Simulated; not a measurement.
# Bands by layer and vacuum level of bilayer T-CdCl2, part 3 of 3

How far below the vacuum do the levels of bilayer T-CdCl2 lie, and where along the normal do they sit?

DFT, PBEsol, plane-wave PAW, default files, scalar-relativistic (the session's first sound run).

So far, gap on the k-mesh (eV): step 2 (relaxation) 3.69; step 3 (bands by layer) 3.69.

**4. With spin–orbit coupling**

This step: DFT, PBEsol, plane-wave PAW, default files, with spin-orbit coupling.

Spin–orbit coupling splits and shifts levels of heavy atoms, so the bands are solved again with spinors.

input.yaml reads:

```yaml
crystal:
  lattice:
    - [3.8500000002, 0.0, 0.0]
    - [-1.9250000001, 3.3341978048, 0.0]
    - [0.0, 0.0, 23.73]
  atoms:
    - { symbol: Cl, position: [0.0, 0.0, 0.675623649] }
    - { symbol: Cd, position: [0.3333333333, 0.6666666667, 0.6163664424] }
    - { symbol: Cl, position: [0.6666666667, 0.3333333333, 0.5578218146] }
    - { symbol: Cl, position: [0.3333333333, 0.6666666667, 0.4421781854] }
    - { symbol: Cd, position: [0.6666666667, 0.3333333333, 0.3836335576] }
    - { symbol: Cl, position: [0.0, 0.0, 0.324376351] }
kpoints:
  mp_grid: { grid: [12, 12, 1] }
  band_path:
    path:
      - [0.3333333333333, 0.3333333333333, 0.0]
      - [0.0, 0.0, 0.0]
      - [0.5, 0.0, 0.0]
      - [0.3333333333333, 0.3333333333333, 0.0]
    npoints: 20
scf:
  occupations: { method: fermi_dirac, width: 0.02 }
  n_extra_bands: 20
hamiltonian:
  xc: pbesol
  pseudopotentials: { kind: paw_fr }
output:
  forces: true
  write_potential: true
  volumetric_format: []
  fatbands: true
magnetization:
  noncollinear: true
  spin_orbit: true
```

Started as:

```
> dft run input.yaml --threads 4 --pin off --max-ram 10240MiB --backend cpu --events-out ev --progress --plain --runs-dir out
```

Numbers of over 12 decimals in the logs are rounded to 6 here.

The program printed:

```text
[...]
non-collinear run that drives no moment, with spin-orbit: no starting moment large enough to seed its density (crystal.atoms[].spin), no starting occupations that ask for one, no magnetisation constraint and no magnetic field, so the semilocal B_xc is pinned to zero
Crystal: 6 atoms, lattice volume = 304.614 Å³
Basis set: ecut = 420 eV, 5971 PW (Γ), exchange–correlation on 54×54×320 points (8 copies of the dense FFT grid, shifted against one another)
Bands: 88, of which v1, the nominal top of the filled ones, is band 68 counted from 1 (67 counted from 0)
Symmetry: 12 space group operations + 12 with time reversal
[...]
k-points: 19 of 144
Projection manifold: j_resolved (fully-relativistic pseudo-atomic orbitals)
[...]
SCF iter   1: F=—  HF=-20624.263773 eV  |F-HF|=—  |Δ(HF+E_count)|=         —  Δρ=2.27e-2  dr2=3.47e0  dr2_m=0.00e0 (ungated)  ethr=3.10e-3  |M|=0.00e0 ∫|m|=0.00e0 μB  |m|>n=0.0e0 m-floor=0.0e0 τ_xc=0.0e0  β_m=0.30  ⟨swp⟩=10.4  Hψ=4771  notcnv=0  defer=68
[...]
spin=Noncollinear: Resta preconditioning applied to the charge; magnetization (m_x, m_y, m_z) channels mix plain (no charge-response kernel on spin).
SCF iter   2: F=—  HF=-20623.443493 eV  |F-HF|=—  |Δ(HF+E_count)|=   8.20e-1  Δρ=1.31e-2  dr2=9.27e-1  dr2_m=0.00e0 (ungated)  ethr=3.10e-3  |M|=0.00e0 ∫|m|=0.00e0 μB  |m|>n=0.0e0 m-floor=0.0e0 τ_xc=0.0e0  β_m=0.45  ⟨swp⟩=2.6  Hψ=1244  notcnv=0  defer=286
[...]
SCF iter   8: F=-20623.151598 eV  HF=-20623.151598 eV  |F-HF|=4.18e-8  |Δ(HF+E_count)|=   3.14e-7  Δρ=4.11e-6  dr2=6.56e-8  dr2_m=0.00e0 (ungated)  ethr=1.47e-10  |M|=0.00e0 ∫|m|=0.00e0 μB  |m|>n=0.0e0 m-floor=0.0e0 τ_xc=0.0e0  ⟨swp⟩=21.0  Hψ=7140  notcnv=0
SCF 1 converged in 8 iterations: F = -20623.151598 eV  dr2 = 6.56e-8
[...]
SCF converged after 8 iterations
Magnetization: |M| = 0.0000 μB,  M = (+0.0000, +0.0000, +0.0000) μB
Absolute magnetization: 0.0000 μB (∫|m|)
  site 0: m = (+0.0000, +0.0000, +0.0000) μB, |m| = 0.0000 μB  (R = 1.08 Å)
  site 1: m = (+0.0000, +0.0000, +0.0000) μB, |m| = 0.0000 μB  (R = 1.08 Å)
  site 2: m = (+0.0000, +0.0000, +0.0000) μB, |m| = 0.0000 μB  (R = 1.08 Å)
  site 3: m = (+0.0000, +0.0000, +0.0000) μB, |m| = 0.0000 μB  (R = 1.08 Å)
  site 4: m = (+0.0000, +0.0000, +0.0000) μB, |m| = 0.0000 μB  (R = 1.08 Å)
  site 5: m = (+0.0000, +0.0000, +0.0000) μB, |m| = 0.0000 μB  (R = 1.08 Å)
Free energy (F): -20623.151598 eV
[...]
Internal energy: -20623.151598 eV  (E = F + TS)
E sigma→0 (E₀):  -20623.151598 eV
Fermi energy:    -0.279826 eV
[...]
--- Forces (eV/Å), atoms counted from 1 ---
  atom   1  Cl    -0.00000000     0.00000000     0.04270008
  atom   2  Cd     0.00000000     0.00000000     0.07007751
  atom   3  Cl     0.00000000    -0.00000000     0.02523027
  atom   4  Cl    -0.00000000     0.00000000    -0.02523027
  atom   5  Cd    -0.00000000     0.00000000    -0.07007751
  atom   6  Cl     0.00000000     0.00000000    -0.04270008
  max |Σ_I F_I| component: 1.39e-17 eV/Å
--- Band table (eV; the first three rows and the last of 19) ---
  k-point 0: bands = [... 64 lower, -2.2358, -2.2358, -2.1957, -2.1957, 1.5253, 1.5253, 2.1700, 2.1700, ... 16 higher]
  k-point 1: bands = [... 64 lower, -2.3035, -2.3035, -2.2156, -2.2156, 1.7540, 1.7540, 2.3106, 2.3106, ... 16 higher]
  k-point 2: bands = [... 64 lower, -2.3103, -2.3103, -2.2164, -2.2164, 2.2681, 2.2681, 2.6110, 2.6110, ... 16 higher]
  k-point 18: bands = [... 64 lower, -2.4776, -2.4776, -2.3735, -2.3735, 3.2467, 3.2467, 3.2475, 3.2475, ... 16 higher]
```

Elapsed: 3.2 min, on 4 threads of Arm Neoverse V1, shared host; peak memory 2.4 GiB.

This step gave:

```
free energy                                                         : -20623.1516 eV
Fermi energy                                                        : -0.2798 eV
gap on the k-mesh                                                   : 3.687 eV
gap on the path                                                     : 3.684 eV
least direct gap on the path                                        : 3.721 eV
valence top on path                                                 : 0.0026 eV
ionisation potential, upper face                                    : 7.887 eV
upper vacuum level less the lowest empty level (Kohn–Sham affinity) : 4.200 eV
ionisation potential, lower face                                    : 7.887 eV
```

Electronic bands along the path, in eV, zero at the valence-band maximum; v1 is the highest filled band, c1 the lowest empty one:

```tsv
point	v4	v3	v2	v1
K	-0.32	-0.32	-0.21	-0.21
halfway	-0.28	-0.28	0.00	0.00
Γ	-0.07	-0.07	-0.03	-0.03
halfway	-0.11	-0.11	-0.05	-0.05
M	-0.06	-0.06	0.00	0.00
halfway	-0.19	-0.19	-0.07	-0.07
K	-0.32	-0.32	-0.21	-0.21
```

The two runs compared:

```tsv
quantity	this run	base run	difference
ionisation potential, upper face (eV)	7.8872	7.8929	-0.00570
upper vacuum level less the lowest empty level (Kohn–Sham affinity) (eV)	4.2005	4.2022	-0.00170
gap on the k-mesh (eV)	3.6867	3.6907	-0.00408
```

**5. Summary of results**

| Quantity | Value |
| --- | --- |
| ionisation potential | 7.89 eV |
| electron affinity (Kohn–Sham) | 4.20 eV |

**Reading.** The valence top of bilayer T-CdCl2 lies 7.89 eV below the vacuum and the lowest empty level 4.20 eV without spin–orbit coupling (7.89 and 4.20 eV with it). The gap on the path is indirect, from a point between K and Γ to Γ. At 21.2 eV the valence spectrum has its highest listed peaks within 10.8 eV at 0.3 eV (Cl 3p), 1.3 eV (Cl 3p) and 6.2 eV (Cd 4d). At 1486.7 eV the valence spectrum has its highest listed peak within 13 eV at 6.2 eV (Cd 4d). The shell named is the one with most of the intensity, cross sections included, not always the one with most states there. In the main run, from 1486.7 eV towards hard X-rays the Cl 3s share grows by 16 points, as its cross section falls more slowly with photon energy than those of the shells it gains on. With spin-orbit coupling on, the ionisation potential stays within 0.02 eV. The in-plane lattice is the parent's, not this functional's own, and band edges are sensitive to such strain. Semilocal functionals put filled localised shells such as Cd 4d too near the top of the filled states. The affinity uses the Kohn–Sham gap, which is too small, so the true affinity is lower and the true ionisation potential usually higher.

[Logs are printed without paths, hosts, clocks, repeated set-up lines and the standing remarks that a program may print on its own settings, such as how far it seeks lower states.]

[Hosts, paths, dates, database ids (printed as entryN), source tags and the programs' standing remarks are cut or masked in the printed files.]

[Maps of the electrostatic potential energy from the program leave out the sawtooth potential of an applied field or a dipole correction, so their vacuum need not be flat; work functions include it.]
